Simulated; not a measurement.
## KCo2S2: which magnetic order is lowest

A self-consistent run ends on one state, which hangs on the start. Several orders of KCo2S2 are therefore started and their energies compared.

Program: an electronic-structure code. Level of theory: PBEsol with U = 3.5 eV on Co d; plane-wave spin-polarised DFT, collinear, PAW, self-consistent single point; PAW set soft_1. Results are calculated unless marked as measured.

**1. Starting point**

Symmetry: I4/mmm, No. 139, tetragonal system. The conventional cell has a = 3.673 Å, b = 3.673 Å, c = 13.655 Å, α = 90.00°, β = 90.00°, γ = 90.00°. Nearest to K lie 8 S at 3.27 Å. Nearest to Co lie 4 S at 2.33 Å and 4 Co at 2.60 Å. Nearest to S lie 4 Co at 2.33 Å and 4 K at 3.27 Å. Farther neighbours and most contacts between anions are not listed.

**2. Run 1 (ferro ++)**

A self-consistent run from these starting moments shows which magnetic state they lead to.

All moments start parallel, the simplest order.

The input, input.yaml:

```yaml
crystal:
  lattice:
    - [-1.8366993033, 1.8366993033, 6.8277006945]
    - [1.8366993033, -1.8366993033, 6.8277006945]
    - [1.8366993033, 1.8366993033, -6.8277006945]
  atoms:
    - { symbol: K, position: [0.0, 0.0, 0.0] }
    - { symbol: Co, position: [0.25, 0.75, 0.5], spin: 3.0 }
    - { symbol: Co, position: [0.75, 0.25, 0.5], spin: 3.0 }
    - { symbol: S, position: [0.64527043, 0.64527043, 0.0] }
    - { symbol: S, position: [0.35472957, 0.35472957, 0.0] }
magnetization:
  spin_polarized: true
kpoints:
  mp_grid: { grid: [10, 10, 10] }
hamiltonian:
  xc: pbesol
  hubbard:
    sites: [{ species: Co, l: d, u_eff: 3.5 }]
    projectors: ortho-atomic
  pseudopotentials: { kind: paw, paw: { folder: soft_1 }, xc_functional: pbe }
scf:
  occupations: { method: fermi_dirac, width: 0.05 }
checkpoint:
  write: ground.run
  compress: false
  write_wavefunctions: false
  write_every: 100000
```

Started as:

```sh
dft run input.yaml --threads 4 --pin off --max-ram 8192MiB --backend cpu --events-out ev --progress --plain --runs-dir out
```

Numbers of over 12 decimals in the logs are rounded to 6 here.

Output:

```text
basis.fft_grid_basis auto: the FFT boxes are laid along the combinations [[1, 0, 1], [0, 1, 1], [0, 0, 1]] of the cell's own vectors, 3.673, 3.673 and 7.305 Å long. The dense box has 25×25×50 points. Along the cell's own vectors, as sized, it would have 50×50×50, 4.00 times as many. Of the 16 symmetry operations that the crystal satisfies within crystal.symmetry.tolerance (time reversal apart; of a slab, those that k [...]
Engine: dft, x86_64-unknown-linux-gnu
Pseudopotentials: kind: paw
Pseudopotential: K, paw, valence charge 9, recommended cutoff 420 eV (normal), soft_1/K.paw
Pseudopotential: Co, paw, valence charge 17, recommended cutoff 420 eV (normal), soft_1/Co.paw
Pseudopotential: S, paw, valence charge 6, recommended cutoff 420 eV (normal), soft_1/S.paw
Functional definition: PBEsol
  exchange = pbesol_x
  correlation = pbesol_c
Crystal: 5 atoms, lattice volume = 92.132 Å³
Basis set: ecut = 420 eV, 1803 PW (Γ), FFT grids on a1+a3, a2+a3, a3
Bands: 37, of which v1, the nominal top of the filled ones, is band 28 counted from 1 (27 counted from 0)
Symmetry: 16 space group operations
Space group: I4/mmm (ITA 139), of the structure as read, at distance tolerance 4.5e-5 Å
Magnetic group: BNS 139.531 (UNI 1191), of the structure as read, at distance tolerance 4.5e-5 Å
k-points: 102 of 1000
Non-local potential: K, projectors of the file, l = 0: 3, l = 1: 2, l = 2: 2
Non-local potential: Co, projectors of the file, l = 0: 3, l = 1: 2, l = 2: 3, l = 3: 1
Non-local potential: S, projectors of the file, l = 0: 2, l = 1: 2, l = 2: 1
PAW form: soft (Blöchl's): semilocal exchange-correlation on the pseudo side does not see the compensation charge
PAW frozen core: K, regenerated for the run's functional, and the local potential with it (the file was generated under x = pbe(κ = 0.804, μ = 0.219515), c = pbe(β = 0.066725))
PAW frozen core: Co, regenerated for the run's functional, and the local potential with it (the file was generated under x = pbe(κ = 0.804, μ = 0.219515), c = pbe(β = 0.066725))
PAW frozen core: S, regenerated for the run's functional, and the local potential with it (the file was generated under x = pbe(κ = 0.804, μ = 0.219515), c = pbe(β = 0.066725))
PAW one-centre angular grid: K, 110 points (default); XC on 64 Gauss nodes
PAW one-centre angular grid: Co, 590 points (default); XC on 64 Gauss nodes
PAW one-centre angular grid: S, 110 points (default); XC on 64 Gauss nodes
Initial density: superposition of atomic densities (chi_scale 0.1, normalization cell, long waves kept (reshape's long-wave potential 0.11 eV rms))
Starting moments: Σ|m| = 6 μB on 2 of 5 sites
Initial wavefunctions: pseudopotential atomic-orbital guess
Functional: x = pbesol(κ = 0.804, μ = 0.123457), c = pbesol(β = 0.046)
SCF iter   1: F=—  HF=-13469.931973 eV  |F-HF|=—  |Δ(HF+E_count)|=         —  Δρ=7.44e-2 (↑1.98e-2 ↓7.44e-2)  dr2=4.09e0  dr2_m=1.32e0  M=4.762 μB ∫|m|=4.820 μB  β_m=0.30  ethr=3.10e-3  ⟨swp⟩=8.1  Hψ=34589  notcnv=0
preconditioner: auto → Kerker (q_TF=auto, 2.504 Å⁻¹)  [metal: Δε(μ)=0.007 eV  Ē_g=10.588 eV  σ=0.050 eV  W_gap=0.04  n_scr=24 (ndim 8)  ℏωp=23.5 eV  f_vac=0.000  D(μ)=4.60/eV (n_scr^D=42)]
spin=Collinear: Kerker preconditioning applied to the charge; magnetization (m = ρ↑ − ρ↓) channel mixes plain (no charge-response kernel on spin).
SCF iter   2: F=—  HF=-13470.086957 eV  |F-HF|=—  |Δ(HF+E_count)|=   1.55e-1  Δρ=2.73e-2 (↑1.81e-2 ↓2.73e-2)  dr2=7.47e-1  dr2_m=3.22e-1  M=4.998 μB ∫|m|=5.102 μB  β_m=0.30  ethr=3.10e-3  ⟨swp⟩=2.5  Hψ=12843  notcnv=0  defer=509
SCF iter   3: F=—  HF=-13470.247896 eV  |F-HF|=—  |Δ(HF+E_count)|=   1.61e-1  Δρ=2.39e-2 (↑1.18e-2 ↓2.39e-2)  dr2=4.73e-1  dr2_m=2.08e-1  M=4.991 μB ∫|m|=5.102 μB  β_m=0.30  ethr=1.36e-3  ⟨swp⟩=2.1  Hψ=8452  notcnv=0  defer=509
SCF iter   4: F=—  HF=-13470.289963 eV  |F-HF|=—  |Δ(HF+E_count)|=   4.21e-2  Δρ=1.37e-2 (↑1.37e-2 ↓8.14e-3)  dr2=1.45e-1  dr2_m=8.06e-2  M=5.000 μB ∫|m|=5.136 μB  β_m=0.30  ethr=8.59e-4  ⟨swp⟩=3.1  Hψ=14179  notcnv=0  defer=521
SCF iter   5: F=—  HF=-13470.417000 eV  |F-HF|=—  |Δ(HF+E_count)|=   1.27e-1  Δρ=9.29e-3 (↑8.10e-3 ↓9.29e-3)  dr2=2.78e-2  dr2_m=6.04e-2  M=4.997 μB ∫|m|=5.132 μB  β_m=0.30  ethr=2.64e-4  ⟨swp⟩=2.9  Hψ=11851  notcnv=0  defer=530
SCF iter   6: F=—  HF=-13470.500813 eV  |F-HF|=—  |Δ(HF+E_count)|=   8.38e-2  Δρ=6.85e-3 (↑6.85e-3 ↓6.63e-3)  dr2=5.43e-3  dr2_m=3.72e-2  M=4.993 μB ∫|m|=5.134 μB  β_m=0.30  ethr=5.05e-5  ⟨swp⟩=2.4  Hψ=12884  notcnv=0  defer=538
SCF iter   7: F=—  HF=-13470.573238 eV  |F-HF|=—  |Δ(HF+E_count)|=   7.24e-2  Δρ=6.25e-3 (↑5.36e-3 ↓6.25e-3)  dr2=4.11e-3  dr2_m=2.74e-2  M=4.979 μB ∫|m|=5.121 μB  β_m=0.30  ethr=9.88e-6  ⟨swp⟩=2.0  Hψ=12762  notcnv=0  defer=538
SCF iter   8: F=—  HF=-13470.630134 eV  |F-HF|=—  |Δ(HF+E_count)|=   5.69e-2  Δρ=6.88e-3 (↑4.19e-3 ↓6.88e-3)  dr2=4.16e-3  dr2_m=2.53e-2  M=4.943 μB ∫|m|=5.084 μB  β_m=0.30  ethr=7.47e-6  ⟨swp⟩=2.0  Hψ=11727  notcnv=0  defer=538
Mixer restart at iter 8: flushing history
spin-set hold released at iteration 8 (site moments contracting): the magnetisation degrees of freedom join the quasi-Newton model from the next iteration; the mixer history was flushed
SCF iter   9: F=—  HF=-13470.676646 eV  |F-HF|=—  |Δ(HF+E_count)|=   4.65e-2  Δρ=7.17e-3 (↑3.45e-3 ↓7.17e-3)  dr2=7.06e-3  dr2_m=2.27e-2  M=4.901 μB ∫|m|=5.041 μB  β_m=0.65  ethr=7.47e-6  ⟨swp⟩=1.5  Hψ=8551  notcnv=0  defer=538
[...]
SCF 1 converged in 23 iterations: F = -13470.966683 eV  dr2 = 2.00e-8
  greatest PAW one-centre occupation: 1.003 electrons in one spin orbital (limit 2), on the Co atom at site 2 (counted from 0), in its partial waves of l = 1
Symmetry: 8 space group operations
k-points: 102 of 1000 (time reversal used)
Initial density: read from a saved state, or passed on in memory by an earlier SCF of this step, an earlier step, the calling program or the single point that the run made first
Starting moments: Σ|m| = 6 μB on 2 of 5 sites; this step starts from the density that it was given
Initial wavefunctions: those read from a saved state, or passed on in memory by an earlier step or the calling program
[...]
preconditioner: auto → Kerker (q_TF=auto, 2.504 Å⁻¹)  [metal: Δε(μ)=0.022 eV  Ē_g=10.679 eV  σ=0.050 eV  W_gap=0.11  n_scr=24 (ndim 8)  ℏωp=23.5 eV  f_vac=0.024  D(μ)=1.66/eV (n_scr^D=10)]
spin=Collinear: Kerker preconditioning applied to the charge; magnetization (m = ρ↑ − ρ↓) channel mixes plain (no charge-response kernel on spin).
[...]
SCF iter   6: F=-13470.990198 eV  HF=-13470.990198 eV  |F-HF|=2.26e-8  |Δ(HF+E_count)|=   8.45e-9  Δρ=3.94e-6 (↑1.73e-6 ↓3.94e-6)  dr2=2.63e-8  dr2_m=2.90e-9  M=4.853 μB ∫|m|=4.933 μB  ethr=1.82e-10  ⟨swp⟩=1.4  Hψ=18663  notcnv=0
SCF iter   7: F=-13470.990198 eV  HF=-13470.990198 eV  |F-HF|=2.26e-8  |Δ(HF+E_count)|=  1.15e-10  Δρ=3.93e-6 (↑1.74e-6 ↓3.93e-6)  dr2=2.64e-8  dr2_m=2.91e-9  M=4.853 μB ∫|m|=4.933 μB  ethr=4.79e-11  ⟨swp⟩=1.6  Hψ=22757  notcnv=0
SCF 2 converged in 7 iterations: F = -13470.990198 eV  dr2 = 2.64e-8
  greatest PAW one-centre occupation: 1.003 electrons in one spin orbital (limit 2), on the Co atom at site 1 (counted from 0), in its partial waves of l = 1
iter 1 solved again at ethr=4.80e-11 eV; its pass at ethr=3.10e-3 eV (dr2=2.64e-8 eV) is discarded
SCF iter   1: F=—  HF=-13470.990198 eV  |F-HF|=—  |Δ(HF+E_count)|=         —  Δρ=3.93e-6 (↑1.74e-6 ↓3.93e-6)  dr2=2.64e-8  dr2_m=2.89e-9  M=4.853 μB ∫|m|=4.933 μB  β_m=0.30  ethr=4.80e-11  ⟨swp⟩=1.8  Hψ=28338  notcnv=0
preconditioner: auto → Kerker (q_TF=auto, 2.504 Å⁻¹)  [metal: Δε(μ)=0.012 eV  Ē_g=10.701 eV  σ=0.050 eV  W_gap=0.06  n_scr=24 (ndim 8)  ℏωp=23.5 eV  f_vac=0.024  D(μ)=1.10/eV (n_scr^D=2)]
spin=Collinear: Kerker preconditioning applied to the charge; magnetization (m = ρ↑ − ρ↓) channel mixes plain (no charge-response kernel on spin).
SCF iter   2: F=-13470.990198 eV  HF=-13470.990198 eV  |F-HF|=3.57e-9  |Δ(HF+E_count)|=   3.24e-9  Δρ=1.72e-6 (↑1.29e-6 ↓1.72e-6)  dr2=5.02e-9  dr2_m=1.28e-9  M=4.853 μB ∫|m|=4.933 μB  ethr=4.80e-11  ⟨swp⟩=4.0  Hψ=17795  notcnv=0
SCF 3 converged in 2 iterations: F = -13470.990198 eV  dr2 = 5.02e-9
Symmetry: 4 space group operations
k-points: 144 of 1000 (time reversal used)
iter 1 solved again at ethr=9.03e-12 eV; its pass at ethr=1.82e-6 eV (dr2=4.97e-9 eV) is discarded
SCF iter   1: F=—  HF=-13470.990198 eV  |F-HF|=—  |Δ(HF+E_count)|=         —  Δρ=1.71e-6 (↑1.31e-6 ↓1.71e-6)  dr2=4.89e-9  dr2_m=1.29e-9  M=4.853 μB ∫|m|=4.933 μB  ethr=9.03e-12  ⟨swp⟩=1.0  Hψ=51233  notcnv=0
spin=Collinear: Kerker preconditioning applied to the charge; magnetization (m = ρ↑ − ρ↓) channel mixes plain (no charge-response kernel on spin).
SCF iter   2: F=—  HF=-13470.990198 eV  |F-HF|=—  |Δ(HF+E_count)|=   2.28e-7  Δρ=4.18e-5 (↑2.44e-5 ↓4.18e-5)  dr2=2.60e-6  dr2_m=1.68e-7  M=4.853 μB ∫|m|=4.933 μB  ethr=1.82e-6  ⟨swp⟩=1.0  Hψ=34135  notcnv=0
SCF iter   3: F=—  HF=-13470.990198 eV  |F-HF|=—  |Δ(HF+E_count)|=   2.34e-7  Δρ=4.63e-6 (↑2.47e-6 ↓4.63e-6)  dr2=3.78e-8  dr2_m=1.95e-9  M=4.853 μB ∫|m|=4.933 μB  ethr=1.82e-10  ⟨swp⟩=1.8  Hψ=23678  notcnv=0
SCF iter   4: F=-13470.990198 eV  HF=-13470.990198 eV  |F-HF|=7.35e-10  |Δ(HF+E_count)|=   6.37e-9  Δρ=7.12e-7 (↑2.60e-7 ↓7.12e-7)  dr2=9.10e-10  dr2_m=6.60e-11  M=4.853 μB ∫|m|=4.933 μB  ethr=9.22e-11  ⟨swp⟩=1.0  Hψ=22464  notcnv=0
an SCF along what the orbitals of the run's state read of its open shells (or to have them read: on a GPU, or by another smearing), with 12 of the crystal's symmetry operations given up (144 k-points in place of 102), reached no lower state that the run goes on to. This is no proof of a minimum
SCF converged after 2 iterations
Magnetization: 4.8530 μB (29.9265 up, 25.0735 down)
Absolute magnetization: 4.9323 μB (∫|ρ↑−ρ↓|, with the PAW one-centre terms)
Spin contamination: 0.0612 ħ² per cell (⟨S²⟩ above its minimum at these occupations)
Per-site moments (μB) at R_I (Å): [(0.016428, 1.348193), (2.064977, 0.960223), (2.187985, 0.960223), (0.144780, 0.960223), (0.144780, 0.960223)]
Free energy (F): -13470.990198 eV
Harris-Foulkes:  -13470.990198 eV  (|F-HF|=3.57e-9)
Internal energy: -13470.981645 eV  (E = F + TS)
E sigma→0 (E₀):  -13470.985922 eV
Entropy (-TS):   -0.008553 eV (-1.711 meV/atom)
Fermi energy:    8.825923 eV
--- Per-component energies (eV) ---
  E_band       = -871.083990
  E_kinetic    = 1050.738114
  E_local      = -10677.033312  (includes V_loc(G=0)·N_el)
  E_nonlocal   = 967.090794
  E_hartree    = 4772.380360
  E_xc         = -491.855910
  E_vxc        = -564.532047  (∫ρ·V_xc dr)
  E_hubbard    = 2.721913  (on-site DFT+U / exact-exchange correction)
  E_vhub       = -21.541432  (the Hubbard potential's part of the band-sum identity)
  E_paw        = -5033.292471  (= ΣΔE_a)
  E_vpaw       = -1170.563930  (= ΣTr[D̂ρ^β])
  E_aug_tail   = -0.000068  (compensation charges beyond the density's cutoff)
  E_ewald      = -4062.339689
  E_core_change = 0.608623  (= ΣΔE_core)
  E_smearing   = -0.008553  (= −TS)
  E_closure    = 0.000000  (closes the sum)
  Σ components = -13470.990198   (vs F -13470.990198, Δ=0.00e0)
--- Band table (eV; the first three rows and the last of 204) ---
  k-point 0 ↑: bands = [... 24 lower, 6.3834, 6.6836, 6.6836, 8.3921, 8.8860, 8.8860, 10.8274, 12.7433, ... 5 higher]
  k-point 1 ↑: bands = [... 24 lower, 6.1057, 6.3880, 6.9502, 8.4111, 8.4630, 8.5186, 11.5443, 13.2548, ... 5 higher]
  k-point 2 ↑: bands = [... 24 lower, 5.7407, 5.8609, 7.0800, 7.7728, 8.0148, 8.3120, 12.6128, 14.2914, ... 5 higher]
  k-point 101 ↓: bands = [... 24 lower, 8.1925, 10.5689, 10.5689, 10.7757, 11.6351, 11.6351, 12.3264, 12.7573, ... 5 higher]
Occupation matrices written to <dir>
```

It took 2 min on 4 threads of Intel Xeon Platinum 8488C (Sapphire Rapids), shared host; peak memory 2.5 GiB.

Site moment by atom:

| atom | site moment (μB) |
| --- | --- |
| K1 | 0.02 |
| Co2 | 2.06 |
| Co3 | 2.19 |
| S4 | 0.14 |
| S5 | 0.14 |

The run ends ferromagnetic, with moments up to 2.19 μB.

**3. Run 2 (antiferro +−)**

Opposed moments come next; the k mesh has the same density, so that energies compare.

To compare like with like, the orbital state of the lowest run so far is carried over.

The input, input.yaml:

```yaml
crystal:
  lattice:
    - [-1.8366993033, 1.8366993033, 6.8277006945]
    - [1.8366993033, -1.8366993033, 6.8277006945]
    - [1.8366993033, 1.8366993033, -6.8277006945]
  atoms:
    - { symbol: K, position: [0.0, 0.0, 0.0] }
    - { symbol: Co, position: [0.25, 0.75, 0.5], spin: 3.0 }
    - { symbol: Co, position: [0.75, 0.25, 0.5], spin: -3.0 }
    - { symbol: S, position: [0.64527043, 0.64527043, 0.0] }
    - { symbol: S, position: [0.35472957, 0.35472957, 0.0] }
magnetization:
  spin_polarized: true
kpoints:
  mp_grid: { grid: [10, 10, 10] }
hamiltonian:
  xc: pbesol
  hubbard:
    occupation_matrices:
      a1_more:
        matrix:
          - [0.9871, 0.0, 0.0, 0.0, 0.0]
          - [0.0, 0.9818, 0.0, 0.0, 0.0]
          - [0.0, 0.0, 0.9818, 0.0, 0.0]
          - [0.0, 0.0, 0.0, 0.9811, 0.0]
          - [0.0, 0.0, 0.0, 0.0, 0.9828]
      a1_less:
        matrix:
          - [0.929, 0.0, 0.0, 0.0, 0.0]
          - [0.0, 0.1721, 0.0, 0.0, 0.0]
          - [0.0, 0.0, 0.1721, 0.0, 0.0]
          - [0.0, 0.0, 0.0, 0.8772, 0.0]
          - [0.0, 0.0, 0.0, 0.0, 0.6919]
      a2_more:
        matrix:
          - [0.9886, 0.0, 0.0, 0.0, 0.0]
          - [0.0, 0.9835, 0.0, 0.0, 0.0]
          - [0.0, 0.0, 0.9835, 0.0, 0.0]
          - [0.0, 0.0, 0.0, 0.9848, 0.0]
          - [0.0, 0.0, 0.0, 0.0, 0.9896]
      a2_less:
        matrix:
          - [0.9241, 0.0, 0.0, 0.0, 0.0]
          - [0.0, 0.2958, 0.0, 0.0, 0.0]
          - [0.0, 0.0, 0.2958, 0.0, 0.0]
          - [0.0, 0.0, 0.0, 0.9499, 0.0]
          - [0.0, 0.0, 0.0, 0.0, 0.2679]
    sites:
      - { site: 1, l: d, u_eff: 3.5, starting_ns: [{ spin: up, occupation_matrix: a1_more }, { spin: down, occupation_matrix: a1_less }] }
      - { site: 2, l: d, u_eff: 3.5, starting_ns: [{ spin: up, occupation_matrix: a2_less }, { spin: down, occupation_matrix: a2_more }] }
    projectors: ortho-atomic
  pseudopotentials: { kind: paw, paw: { folder: soft_1 }, xc_functional: pbe }
scf:
  occupations: { method: fermi_dirac, width: 0.05 }
  lower_state_search: "off"
checkpoint:
  write: ground.run
  compress: false
  write_wavefunctions: false
  write_every: 100000
```

Output:

```text
Warning: crystal.symmetry: narrowed to the stabiliser of the occupation matrices — unitary ops 8 → 8, anti-unitary 8 → 0; lowered by the specified shells (site 1, l: d), (site 2, l: d); largest admitted image defect 1.3e-15, smallest excluded 4.2e-1 — at a splitting's scale: the group the occupation matrices' own texture admits
[...]
Crystal: 5 atoms, lattice volume = 92.132 Å³
Basis set: ecut = 420 eV, 1803 PW (Γ), FFT grids on a1+a3, a2+a3, a3
Bands: 37, of which v1, the nominal top of the filled ones, is band 28 counted from 1 (27 counted from 0)
Symmetry: 8 space group operations
[...]
k-points: 102 of 1000 (time reversal used)
[...]
Starting moments: Σ|m| = 6 μB on 2 of 5 sites
Starting magnetic order: antiferromagnet; an inversion exchanges its spin sublattices: spin-degenerate at every k-point
[...]
SCF iter   1: F=—  HF=-13470.872709 eV  |F-HF|=—  |Δ(HF+E_count)|=         —  Δρ=9.74e-2 (↑5.42e-2 ↓9.74e-2)  dr2=6.76e0  dr2_m=3.10e0  M=-0.696 μB ∫|m|=4.090 μB  β_m=0.30  ethr=3.10e-3  ⟨swp⟩=6.9  Hψ=34048  notcnv=0  defer=53
[...]
SCF iter  19: F=-13470.747721 eV  HF=-13470.747721 eV  |F-HF|=2.50e-9  |Δ(HF+E_count)|=   1.17e-8  Δρ=1.61e-6 (↑1.61e-6 ↓1.10e-6)  dr2=4.86e-9  dr2_m=1.26e-10  M=-0.974 μB ∫|m|=4.216 μB  ethr=1.82e-10  ⟨swp⟩=3.0  Hψ=15220  notcnv=0
SCF 1 converged in 19 iterations: F = -13470.747721 eV  dr2 = 4.86e-9
[...]
SCF converged after 19 iterations
Magnetization: -0.9738 μB (27.0131 up, 27.9869 down)
Absolute magnetization: 4.2174 μB (∫|ρ↑−ρ↓|, with the PAW one-centre terms)
[...]
Per-site moments (μB) at R_I (Å): [(-0.00744664, 1.348193), (1.473038, 0.960223), (-2.226763, 0.960223), (-0.080829, 0.960223), (-0.080829, 0.960223)]
Free energy (F): -13470.747721 eV
[...]
Internal energy: -13470.743779 eV  (E = F + TS)
E sigma→0 (E₀):  -13470.745750 eV
Entropy (-TS):   -0.003942 eV (-0.788 meV/atom)
Fermi energy:    9.068684 eV
[...]
--- Specified on-site occupations, and those of the state reported ---
  electrons in the specified blocks: 15.4204 specified, 15.4465 found
  site 1 (l=d) ↓: largest change of an orbital's occupation 0.2610; electrons 2.8423 specified, 3.1491 found; spectral distance 0.2706
  site 1 (l=d) ↑: largest change of an orbital's occupation 0.1082; electrons 4.9146 specified, 4.7063 found; spectral distance 0.1194
[...]
Occupation matrices written to <dir>
```

It took 18 s on 4 threads; peak memory 0.91 GiB.

Site moment by atom:

| atom | site moment (μB) |
| --- | --- |
| K1 | -0.01 |
| Co2 | 1.47 |
| Co3 | -2.23 |
| S4 | -0.08 |
| S5 | -0.08 |

The run ends ferrimagnetic, with moments up to 2.23 μB, 48.5 meV an atom above the first run in free energy.

(Continued in part 2 of 2.)

[Logs and program files are shortened in this print: banners, set-up blocks, solver, clock and traceback lines can be left out without a mark of their own.]

[Logs are printed without paths, hosts, clocks, repeated set-up lines and the standing remarks that a program may print on its own settings, such as how far it seeks lower states.]

[Hosts, paths, dates, database ids (printed as entryN), source tags and the programs' standing remarks are cut or masked in the printed files.]

[Where a cell is said to come from a database of computed structures, the database is the Materials Project.]
